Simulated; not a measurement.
## Grüneisen parameters and expansion of Mg3Sb2 (P-3m1)

Aim: how the vibrations of Mg3Sb2 shift with volume, and the expansion that follows.

Calculated with an electronic-structure code; DFT LDA, scalar-relativistic, plane waves, PAW; PAW set soft_1.

Most raw output is cut from this account.

The database entry behind the starting cell differs from later determinations by our own check (about 0.5 % long), so it need not match the best structure at ambient conditions.

## Step 1: The starting structure

The structure is trigonal, space group P-3m1 (No. 164). Conventional cell: a = 4.582 Å, b = 4.582 Å, c = 7.244 Å, α = 90.00°, β = 90.00°, γ = 120.00°. Mg has 4 Sb at 2.82 to 2.86 Å nearest. Nearest to Mg lie 6 Sb at 3.15 Å. Nearest to Sb lie 7 Mg at 2.82 to 3.15 Å. Farther neighbours are not listed.

## Step 2: Probe on a coarse mesh

Before spending time, one coarse run tells the gap and the pressure of the starting cell.

File input.yaml:

```yaml
crystal:
  lattice:
    - [4.582, 0.0, 0.0]
    - [-2.291, 3.9681284001, 0.0]
    - [0.0, 0.0, 7.244]
  atoms:
    - { symbol: Mg, position: [0.3333333333, 0.6666666667, 0.63] }
    - { symbol: Mg, position: [0.6666666667, 0.3333333333, 0.37] }
    - { symbol: Mg, position: [0.0, 0.0, 0.0] }
    - { symbol: Sb, position: [0.3333333333, 0.6666666667, 0.235] }
    - { symbol: Sb, position: [0.6666666667, 0.3333333333, 0.765] }
kpoints:
  mp_grid: { grid: [6, 6, 4] }
hamiltonian:
  xc: lda
  pseudopotentials: { kind: paw, paw: { folder: soft_1 }, xc_functional: pbe }
scf:
  occupations: { method: gaussian, width: 0.1 }
  lower_state_search: "off"
output:
  forces: true
  stress: true
  eigenvalues: true
```

The run is started by

```console
$ dft run input.yaml --threads 8 --pin off --max-ram 16384MiB --backend cpu --events-out ev --progress --plain --runs-dir out
```

The job ended after 1.6 s (8 threads of Arm Neoverse V1, shared host; peak memory 0.51 GiB).

This step gave:

| Quantity | Value |
| --- | --- |
| pressure | -1.963 GPa |
| volume per atom | 26.34 Å³/atom |
| gap on the k-mesh | 0.2634 eV |

Force by atom:

```csv
atom,x (eV/Å),y (eV/Å),z (eV/Å),size
Mg1,0.000,0.000,0.150,0.150
Mg2,0.000,0.000,-0.150,0.150
Mg3,0.000,0.000,0.000,0.000
Sb4,0.000,0.000,-0.344,0.344
Sb5,0.000,0.000,0.344,0.344
```

The start is under -2.0 GPa at this level and looks like an insulator or semiconductor on this mesh.

## Step 3: Relaxation

Phonons are second derivatives about a minimum, so cell and atoms are relaxed first, inside the symmetry of the start.

input.yaml, as its differences from that of step 2:

```diff
@@ -12,3 +12,3 @@
 kpoints:
-  mp_grid: { grid: [6, 6, 4] }
+  mp_grid: { grid: [9, 9, 6] }
 hamiltonian:
@@ -17,3 +17,3 @@
 scf:
-  occupations: { method: gaussian, width: 0.1 }
+  occupations: { method: gaussian, width: 0.01 }
   lower_state_search: "off"
@@ -23 +23,6 @@
   eigenvalues: true
+relax:
+  adjacent_minimum: "off"
+  f_tol: 0.005
+  max_steps: 80
+  cell: { stress_tol: 0.05 }
```

It took 10 s on 8 threads; peak memory 0.65 GiB; 78 s of CPU time.

The steps of the relaxation:

```csv
step,energy less that of the first step (eV),largest force component (eV/Å),pressure (GPa),volume (Å³)
1,0.0000,0.3464,-1.96,131.71
2,-0.0625,0.2657,0.26,123.52
3,-0.0751,0.0155,-0.08,124.94
4,-0.0752,0.0037,-0.02,124.76
5*,-0.0747,0.0037,-0.02,124.76
```

Relaxation steps marked * repeat the geometry before them on a plane-wave basis chosen anew for their cell, so energy and pressure can jump there.

Forces are held to the 12 operations that the run works with; a distortion that breaks them can't arise in this run.

```csv
"conventional cell, symmetrised",before,after,change
a (Å),4.582,4.499,-1.8 %
b (Å),4.582,4.499,-1.8 %
c (Å),7.244,7.116,-1.8 %
volume (Å³/atom),26.34,24.95,-5.3 %
```

The atoms that moved most (Å, as changes of fractional coordinates times the final cell):

```csv
atom,dx,dy,dz,length
Sb5,0.000,0.000,0.074,0.074
Sb4,0.000,0.000,-0.074,0.074
Mg1,0.000,0.000,0.015,0.015
Mg2,0.000,0.000,-0.015,0.015
```

Final coordinates:

```cif
data_structure
_symmetry_space_group_name_H-M 'P 1'
_symmetry_Int_Tables_number 1
_cell_length_a 4.4992
_cell_length_b 4.4992
_cell_length_c 7.1163
_cell_angle_alpha 90.000
_cell_angle_beta 90.000
_cell_angle_gamma 120.000
_cell_volume 124.76
loop_
_atom_site_label
_atom_site_type_symbol
_atom_site_fract_x
_atom_site_fract_y
_atom_site_fract_z
_atom_site_occupancy
Mg1 Mg 0.33333 0.66667 0.63215 1
Mg2 Mg 0.66667 0.33333 0.36785 1
Mg3 Mg 0.00000 0.00000 0.00000 1
Sb4 Sb 0.33333 0.66667 0.22454 1
Sb5 Sb 0.66667 0.33333 0.77546 1
```

Numbers from this step:

```
pressure          : -0.01656 GPa
gap on the k-mesh : 0.1164 eV
volume per atom   : 24.95 Å³/atom
```

The relaxation ends with a largest force component of 0.0037 eV/Å and a pressure of -0.02 GPa.

## Step 4: Tight relaxation

The relaxation is repeated with tighter thresholds on force and stress, since phonons are sensitive to what is left; a change of mesh or smearing in the input moves the cell too.

input.yaml, the sections that differ from step 3:

```yaml
crystal:
  lattice:
    - [4.4992300268, 0.0, 0.0]
    - [-2.2496150134, 3.8964475007, 0.0]
    - [0.0, 0.0, 7.1163185141]
  atoms:
    - { symbol: Mg, position: [0.3333333333, 0.6666666667, 0.6321458428] }
    - { symbol: Mg, position: [0.6666666667, 0.3333333333, 0.3678541572] }
    - { symbol: Mg, position: [0.0, 0.0, 0.0] }
    - { symbol: Sb, position: [0.3333333333, 0.6666666667, 0.2245401751] }
    - { symbol: Sb, position: [0.6666666667, 0.3333333333, 0.7754598249] }
kpoints:
  mp_grid: { grid: [10, 10, 6] }
relax:
  adjacent_minimum: "off"
  f_tol: 0.001
  max_steps: 60
  cell: { stress_tol: 0.01 }
# hamiltonian, scf, output: as in step 3
```

The job ended after 7.3 s (8 threads; peak memory 0.65 GiB).

Little changed from the start: no atom moved by 0.005 Å and no cell edge by 0.1 %.

Numbers from this step:

```
pressure          : 0.004708 GPa
gap on the k-mesh : 0.1153 eV
volume per atom   : 24.94 Å³/atom
```

The residual pressure is 0.0047 GPa, small enough for phonons.

## Step 5: Lattice dynamics at this volume, V/V0 1

Phonons at this volume give one point of F(V, T); meshes stay fixed along the series.

File input.yaml:

```yaml
crystal:
  lattice:
    - [4.4986178592, 0.0, 0.0]
    - [-2.2493089296, 3.895917348, 0.0]
    - [0.0, 0.0, 7.1157571275]
  atoms:
    - { symbol: Mg, position: [0.3333333333, 0.6666666667, 0.6322699426] }
    - { symbol: Mg, position: [0.6666666667, 0.3333333333, 0.3677300574] }
    - { symbol: Mg, position: [0.0, 0.0, 0.0] }
    - { symbol: Sb, position: [0.3333333333, 0.6666666667, 0.2246026731] }
    - { symbol: Sb, position: [0.6666666667, 0.3333333333, 0.7753973269] }
kpoints:
  mp_grid: { grid: [10, 10, 6] }
hamiltonian:
  xc: lda
  pseudopotentials: { kind: paw, paw: { folder: soft_1 }, xc_functional: pbe }
scf:
  occupations: { method: gaussian, width: 0.01 }
  lower_state_search: "off"
output:
  eigenvalues: true
phonons:
  method: dfpt
  qmesh: [2, 2, 1]
  temperatures: { t_max: 1000, t_step: 50 }
  qpath:
    path:
      - [[0.0, 0.0, 0.0], [0.5, 0.0, 0.0], [0.33333333, 0.33333333, 0.0], [0.0, 0.0, 0.0], [0.0, 0.0, 0.5], [0.5, 0.0, 0.5], [0.33333333, 0.33333333, 0.5], [0.0, 0.0, 0.5]]
      - [[0.5, 0.0, 0.5], [0.5, 0.0, 0.0]]
      - [[0.33333333, 0.33333333, 0.5], [0.33333333, 0.33333333, 0.0]]
    npoints: 10
```

Run time: 2.1 min. Hardware: 8 threads; peak memory 2 GiB.

Numbers from this step:

| Quantity | Value |
| --- | --- |
| lowest frequency on the path | 0 cm⁻¹ |
| zero-point energy | 0.1420 eV/cell |
| point group | -3m |
| highest frequency | 274.2 cm⁻¹ |
| Debye temperature from the second moment | 316 K |

No LO-TO term. Phonon branches along the path, in cm⁻¹:

```csv
point,branch 1,branch 2,branch 3,branch 4,branch 12,branch 13,branch 14,branch 15
Γ,0,0,0,76,226,246,246,250
halfway,22,46,74,75,223,249,252,264
M,27,61,74,78,219,250,266,272
halfway,42,68,74,89,232,254,264,266
K,52,72,72,102,243,258,258,260
halfway,31,52,73,86,227,250,255,264
Γ,0,0,0,76,226,246,246,250
halfway,27,27,51,70,226,246,246,252
A,47,47,58,58,226,246,246,252
halfway,46,62,66,76,224,248,253,260
L,25,65,79,79,220,250,263,274
halfway,55,73,80,80,230,254,261,270
H,74,81,81,83,238,259,259,264
halfway,55,66,68,76,228,250,256,259
A,47,47,58,58,226,246,246,252
jump to L,25,65,79,79,220,250,263,274
halfway,26,63,75,80,220,250,265,273
M,27,61,74,78,219,250,266,272
jump to H,74,81,81,83,238,259,259,264
halfway,61,76,76,95,240,259,259,262
K,52,72,72,102,243,258,258,260
```

Tetrahedra on 16 16 9, mean over bins of 5 cm⁻¹. Table of phonon density of states by wavenumber; read off at these points:

```csv
wavenumber (cm⁻¹),phonon density of states (1/cm⁻¹/cell)
2,6.0e-5
12,0.0021
22,0.00922
32,0.0346
38,0.0365
48,0.0415
58,0.0329
68,0.101
78,0.132
88,0.0425
98,0.112
102,0.0951
108,0.113
112,0.0180
122,0.0662
132,0.0615
142,0.0838
152,0.0482
162,0.0379
172,0
178,0
188,0.00206
198,0.0833
208,0.0684
218,0.0295
228,0.105
238,0.0169
242,0.0134
252,0.133
262,0.159
272,0.0296
```

Harmonic. Thermo, by row:

```csv
T (K),F_vib (meV/atom),S (J/mol-atom/K),C_V (J/mol-atom/K)
0,28.41,0,0
50,27.49,5.236,8.82
100,22.47,14.08,16.73
150,13.14,21.66,20.43
200,0.27,27.8,22.18
250,-15.49,32.86,23.1
300,-33.65,37.12,23.63
350,-53.86,40.79,23.96
400,-75.85,44.01,24.19
450,-99.41,46.87,24.34
500,-124.4,49.44,24.45
550,-150.6,51.77,24.54
600,-178,53.91,24.6
650,-206.4,55.88,24.65
700,-235.9,57.71,24.69
750,-266.2,59.41,24.72
800,-297.4,61.01,24.75
850,-329.4,62.51,24.77
900,-362.2,63.93,24.79
950,-395.7,65.27,24.8
1000,-429.9,66.54,24.82
```

The modes has structure finer than the step of the table below, so its rows give means over 10 cm⁻¹, whole bins alone (the curve runs from -10 to 292 cm⁻¹). Peaks (cm⁻¹: height): Mg 144.0: 0.0770, 159.2: 0.0800, 195.4: 0.0767, 225.8: 0.0894, 250.5: 0.130, 261.9: 0.134; Sb 75.6: 0.119, 100.3: 0.0968, 225.8: 0.0176.

Phonopy on the run's constants, 15x15x9 mesh, Gaussian sigma 2.2 cm⁻¹. Modes against wavenumber; means over each step; values in 1/cm⁻¹/cell:

```csv
wavenumber (cm⁻¹),Mg,Sb
0,4.2e-5,1.4e-4
10,3.7e-4,0.00131
20,0.00191,0.00715
30,0.00630,0.0242
40,0.00712,0.0290
50,0.00703,0.0304
60,0.00908,0.0443
70,0.0162,0.0945
80,0.0151,0.0938
90,0.00583,0.0410
100,0.0153,0.0851
110,0.00965,0.0533
120,0.0350,0.00518
130,0.0540,0.00600
140,0.0658,0.00619
150,0.0564,0.00743
160,0.0552,0.00882
170,0.00108,1.9e-4
180,9.4e-5,7.5e-6
190,0.0305,0.00247
200,0.0652,0.00746
210,0.0483,0.00764
220,0.0513,0.00923
230,0.0558,0.0108
240,0.0197,0.00293
250,0.102,0.0103
260,0.112,0.00832
270,0.0508,0.00248
280,0.00178,6.3e-5
```

No LO-TO term. The modes at Γ (shares of kinetic energy by element, %):

```csv
mode,frequency (cm⁻¹),symmetry,Mg %,Sb %
1,0.0,-,23,77
2,0.0,-,23,77
3,0.0,-,23,77
4,76.5,Eg,8,92
5,76.5,Eg,8,92
6,119.1,A1g,1,99
7,134.5,Eu,93,7
8,134.5,Eu,93,7
9,151.0,A2u,80,20
10,221.7,A1g,99,1
11,226.1,Eu,84,16
12,226.1,Eu,84,16
13,246.1,Eg,92,8
14,246.1,Eg,92,8
15,250.3,A2u,97,3
```

Displacements in mode 4 (76.5 cm⁻¹), the largest set to 1:
```
Mg1  0.00  0.68  0.00
Mg2  0.00 -0.68  0.00
Mg3  0.00  0.00  0.00
Sb4  0.00 -1.00  0.00
Sb5  0.00  1.00  0.00
```

Displacements in mode 12 (226.1 cm⁻¹), the largest set to 1:
```
Mg1  0.00  1.00  0.00
Mg2  0.00  1.00  0.00
Mg3  0.00 -0.03  0.00
Sb4  0.00 -0.20  0.00
Sb5  0.00 -0.20  0.00
```

No mode is imaginary beyond numerical noise at the solved wavevectors.

## Step 6: Relaxing at fixed volume, V/V0 1.015

Each volume of the series is relaxed in shape and positions, since modes respond to internal strain as well.

The cell differs from the one that the last finished run ended in (a 4.499 → 4.521 Å, b 4.499 → 4.521 Å, c 7.116 → 7.151 Å).

input.yaml, the sections that differ from step 5:

```yaml
crystal:
  lattice:
    - [4.520999411, 0.0, 0.0]
    - [-2.2604997055, 3.9153003404, 0.0]
    - [0.0, 0.0, 7.151159487]
  atoms:
    - { symbol: Mg, position: [0.3333333333, 0.6666666667, 0.6322699426] }
    - { symbol: Mg, position: [0.6666666667, 0.3333333333, 0.3677300574] }
    - { symbol: Mg, position: [0.0, 0.0, 0.0] }
    - { symbol: Sb, position: [0.3333333333, 0.6666666667, 0.2246026731] }
    - { symbol: Sb, position: [0.6666666667, 0.3333333333, 0.7753973269] }
output:
  forces: true
  stress: true
  eigenvalues: true
  write_density: true
  write_potential: true
  elf: true
  volumetric_format: npy
relax:
  adjacent_minimum: "off"
  f_tol: 0.001
  max_steps: 60
  cell: { stress_tol: 0.01, fix: [volume] }
# kpoints, hamiltonian, scf: as in step 5
# phonons: removed
```

Wall time 13 s (8 threads); peak memory 0.66 GiB.

The steps of the relaxation:

```csv
step,energy less that of the first step (eV),largest force component (eV/Å),pressure (GPa),volume (Å³)
1,0.0000,0.0330,-0.72,126.58
2,0.0000,0.0307,-0.65,126.58
3,-0.0002,0.0017,-0.68,126.58
4,-0.0002,0.0008,-0.68,126.58
5*,-0.0002,0.0008,-0.68,126.58
```

Relaxation steps marked * repeat the geometry before them on a plane-wave basis chosen anew for their cell, so energy and pressure can jump there.

Forces are held to the 12 operations that the run works with; a distortion that breaks them can't arise in this run.

```csv
"conventional cell, symmetrised",before,after,change
a (Å),4.521,4.519,-0.0 %
b (Å),4.521,4.519,-0.0 %
c (Å),7.151,7.156,+0.1 %
volume (Å³/atom),25.32,25.32,-0.0 %
```

The relaxed structure:

```cif
data_structure
_symmetry_space_group_name_H-M 'P 1'
_symmetry_Int_Tables_number 1
_cell_length_a 4.5195
_cell_length_b 4.5195
_cell_length_c 7.1560
_cell_angle_alpha 90.000
_cell_angle_beta 90.000
_cell_angle_gamma 120.000
_cell_volume 126.58
loop_
_atom_site_label
_atom_site_type_symbol
_atom_site_fract_x
_atom_site_fract_y
_atom_site_fract_z
_atom_site_occupancy
Mg1 Mg 0.33333 0.66667 0.63242 1
Mg2 Mg 0.66667 0.33333 0.36758 1
Mg3 Mg 0.00000 0.00000 0.00000 1
Sb4 Sb 0.33333 0.66667 0.22537 1
Sb5 Sb 0.66667 0.33333 0.77463 1
```

Numbers from this step:

| Item | Value |
| --- | --- |
| pressure | -0.6845 GPa |
| gap on the k-mesh | 0.1065 eV |
| volume per atom | 25.32 Å³/atom |

Electrostatic potential energy in the ac plane at fractional y = 0.333, with atoms of Mg and Sb within 0.2 Å of it. With pseudopotentials it is smooth inside the atoms' cores, unlike the true potential.

Values in eV, 22 rows by 14 columns, each cell a mean:
```
  9   8   7   7   8   9   9   9   7   6   7   8   9   9
  9   8   8   8   9   9   7   4  -3  -6  -4   2   7   9
  9   9   9   9   9   8   3  -9 -23 -27 -25 -13   1   7
  9  10  10  10   9   7  -4 -23 -31 -32 -32 -27  -9   5
  9   9   9   9   9   6  -8 -27 -32 -33 -32 -30 -14   4
  8   9   9   9   9   6  -6 -25 -32 -32 -32 -28 -11   4
  8   8   8   8   8   7   1 -14 -27 -30 -28 -19  -2   6
  8   8   7   7   8   8   6   0 -10 -15 -12  -2   5   8
  9   8   7   7   8   9   9   7   5   4   5   7   8   9
  9   8   8   8   9   9   9   8   7   6   6   8   9   9
  9   9   9   9   9   9   8   6   4   3   3   5   7   9
  9  10  10  10   9   8   5   0 -13 -22 -17  -2   4   8
  9  10  10  10   9   8   3 -11 -36 -41 -39 -19   1   7
  9  10  10  10   9   7   1 -20 -41 -41 -41 -30  -2   6
  8   9   8   9   8   7   2 -13 -39 -41 -41 -22   0   6
  8   8   7   7   8   8   5  -2 -18 -27 -23  -5   4   7
  8   7   6   6   7   8   7   5   2  -1   1   4   7   8
  8   7   6   6   8   9   9   8   7   6   7   8   9   9
  9   7   7   7   8   9  10  10   9   9   9  10  10  10
  9   8   7   8   8  10  10  10  10  10  10  10  10  10
  9   8   7   7   8   9  10  11  11  11  11  11  10  10
  8   7   7   7   8   9  10  10  10  10  10  10  10  10
```
Columns run along a (4.5 Å; values clipped at the 3rd and 97th percentile), rows up along c (7.2 Å). Atoms in or near the plane, at fractional coordinates: Mg at (0.67, 0.37), Sb at (0.67, 0.77).

ELF in the ac plane at fractional y = 0.333, with atoms of Mg and Sb within 0.2 Å of it. It is the smooth field of the valence electrons, not physical close to the nuclei.

Values, 22 rows by 14 columns, each cell a mean:
```
0.23 0.16 0.14 0.16 0.21 0.32 0.45 0.54 0.56 0.56 0.57 0.55 0.48 0.36
0.37 0.21 0.15 0.19 0.33 0.51 0.61 0.57 0.50 0.47 0.49 0.56 0.61 0.56
0.51 0.30 0.19 0.26 0.46 0.63 0.59 0.47 0.34 0.27 0.31 0.43 0.56 0.65
0.58 0.36 0.22 0.31 0.53 0.64 0.51 0.33 0.13 0.06 0.10 0.27 0.46 0.62
0.60 0.39 0.23 0.33 0.55 0.63 0.47 0.25 0.06 0.05 0.05 0.19 0.42 0.59
0.60 0.39 0.23 0.33 0.55 0.64 0.48 0.28 0.09 0.05 0.07 0.22 0.43 0.60
0.57 0.33 0.18 0.27 0.51 0.65 0.55 0.39 0.24 0.18 0.21 0.35 0.50 0.64
0.50 0.26 0.14 0.21 0.43 0.62 0.63 0.52 0.42 0.38 0.40 0.49 0.60 0.64
0.38 0.19 0.11 0.16 0.32 0.52 0.63 0.65 0.62 0.60 0.61 0.64 0.64 0.57
0.28 0.17 0.12 0.15 0.25 0.39 0.53 0.60 0.62 0.62 0.62 0.61 0.55 0.44
0.24 0.20 0.18 0.19 0.23 0.29 0.35 0.33 0.24 0.20 0.22 0.30 0.35 0.32
0.29 0.29 0.30 0.29 0.29 0.27 0.16 0.07 0.13 0.21 0.17 0.07 0.13 0.24
0.39 0.41 0.42 0.42 0.40 0.31 0.11 0.13 0.31 0.29 0.31 0.18 0.08 0.24
0.52 0.52 0.52 0.52 0.52 0.40 0.11 0.19 0.29 0.14 0.23 0.27 0.09 0.30
0.60 0.59 0.57 0.58 0.60 0.52 0.18 0.15 0.32 0.26 0.31 0.21 0.12 0.43
0.64 0.61 0.58 0.59 0.62 0.60 0.32 0.10 0.18 0.26 0.22 0.09 0.23 0.55
0.65 0.62 0.60 0.61 0.63 0.62 0.46 0.20 0.06 0.05 0.05 0.13 0.39 0.59
0.65 0.66 0.65 0.65 0.65 0.59 0.44 0.26 0.11 0.07 0.09 0.20 0.39 0.56
0.63 0.69 0.71 0.69 0.64 0.52 0.34 0.19 0.10 0.07 0.08 0.15 0.29 0.47
0.52 0.64 0.68 0.65 0.56 0.39 0.21 0.11 0.06 0.05 0.06 0.09 0.17 0.32
0.34 0.43 0.48 0.46 0.37 0.24 0.15 0.11 0.11 0.11 0.11 0.11 0.13 0.20
0.21 0.23 0.25 0.25 0.22 0.19 0.20 0.25 0.31 0.34 0.33 0.27 0.21 0.19
```
Columns run along a (4.5 Å), rows up along c (7.2 Å). Atoms in or near the plane, at fractional coordinates: Mg at (0.67, 0.37), Sb at (0.67, 0.77).

Valence density in the ac plane at fractional y = 0.333, with atoms of Mg and Sb within 0.2 Å of it. It is the smooth field of the valence electrons, not physical close to the nuclei.

Ten steps, logarithmic in the rise over the least value, from '_' (0 e/Å³) to '@' (24 e/Å³), each cell a mean:
```
________________......______
____________....::::::....__
____________..::======::....
__________..::==**####++::..
__________..::++##%%%%++--..
__________..::==##%%##++::..
__________....--++**++--::..
____________....::--::::....
______________..........____
________________......______
____________________________
________________::--::______
______________::**%%##--____
______________--%%@@@@==..__
______________::##%%##--____
__........____..--====..____
..........__________________
..........__________________
__......____________________
____________________________
____________________________
____________________________
```
Columns run along a (4.5 Å), rows up along c (7.2 Å). Atoms in or near the plane, at fractional coordinates: Mg at (0.67, 0.37), Sb at (0.67, 0.77).

## Step 7: Phonons, V/V0 1.015

The same q-mesh and k-mesh are kept at every volume, so that much of their error can cancel in the differences.

File input.yaml:

```yaml
crystal:
  lattice:
    - [4.519460281, 0.0, 0.0]
    - [-2.2597301405, 3.9139674148, 0.0]
    - [0.0, 0.0, 7.1560310589]
  atoms:
    - { symbol: Mg, position: [0.3333333333, 0.6666666667, 0.6324178333] }
    - { symbol: Mg, position: [0.6666666667, 0.3333333333, 0.3675821667] }
    - { symbol: Mg, position: [0.0, 0.0, 0.0] }
    - { symbol: Sb, position: [0.3333333333, 0.6666666667, 0.2253703264] }
    - { symbol: Sb, position: [0.6666666667, 0.3333333333, 0.7746296736] }
kpoints:
  mp_grid: { grid: [10, 10, 6] }
hamiltonian:
  xc: lda
  pseudopotentials: { kind: paw, paw: { folder: soft_1 }, xc_functional: pbe }
scf:
  occupations: { method: gaussian, width: 0.01 }
  lower_state_search: "off"
output:
  eigenvalues: true
phonons:
  method: dfpt
  qmesh: [2, 2, 1]
  temperatures: { t_max: 1000, t_step: 50 }
  qpath:
    path:
      - [[0.0, 0.0, 0.0], [0.5, 0.0, 0.0], [0.33333333, 0.33333333, 0.0], [0.0, 0.0, 0.0], [0.0, 0.0, 0.5], [0.5, 0.0, 0.5], [0.33333333, 0.33333333, 0.5], [0.0, 0.0, 0.5]]
      - [[0.5, 0.0, 0.5], [0.5, 0.0, 0.0]]
      - [[0.33333333, 0.33333333, 0.5], [0.33333333, 0.33333333, 0.0]]
    npoints: 10
```

It took 2.2 min on 8 threads; peak memory 2 GiB; 17 min of CPU time.

No mode is imaginary beyond numerical noise at the solved wavevectors. The highest zone-centre mode (no LO–TO term) moved by -1.5 % for a volume change of +1.5 %.

[end of part 1 of 3]

[Logs are printed without paths, hosts, clocks, repeated set-up lines and the standing remarks that a program may print on its own settings, such as how far it seeks lower states.]

[Hosts, paths, dates, database ids (printed as entryN), source tags and the programs' standing remarks are cut or masked in the printed files.]

[A step with changed settings may run another functional than the one named; its input shows which.]

[Of the runs on displaced cells, only some may be shown.]
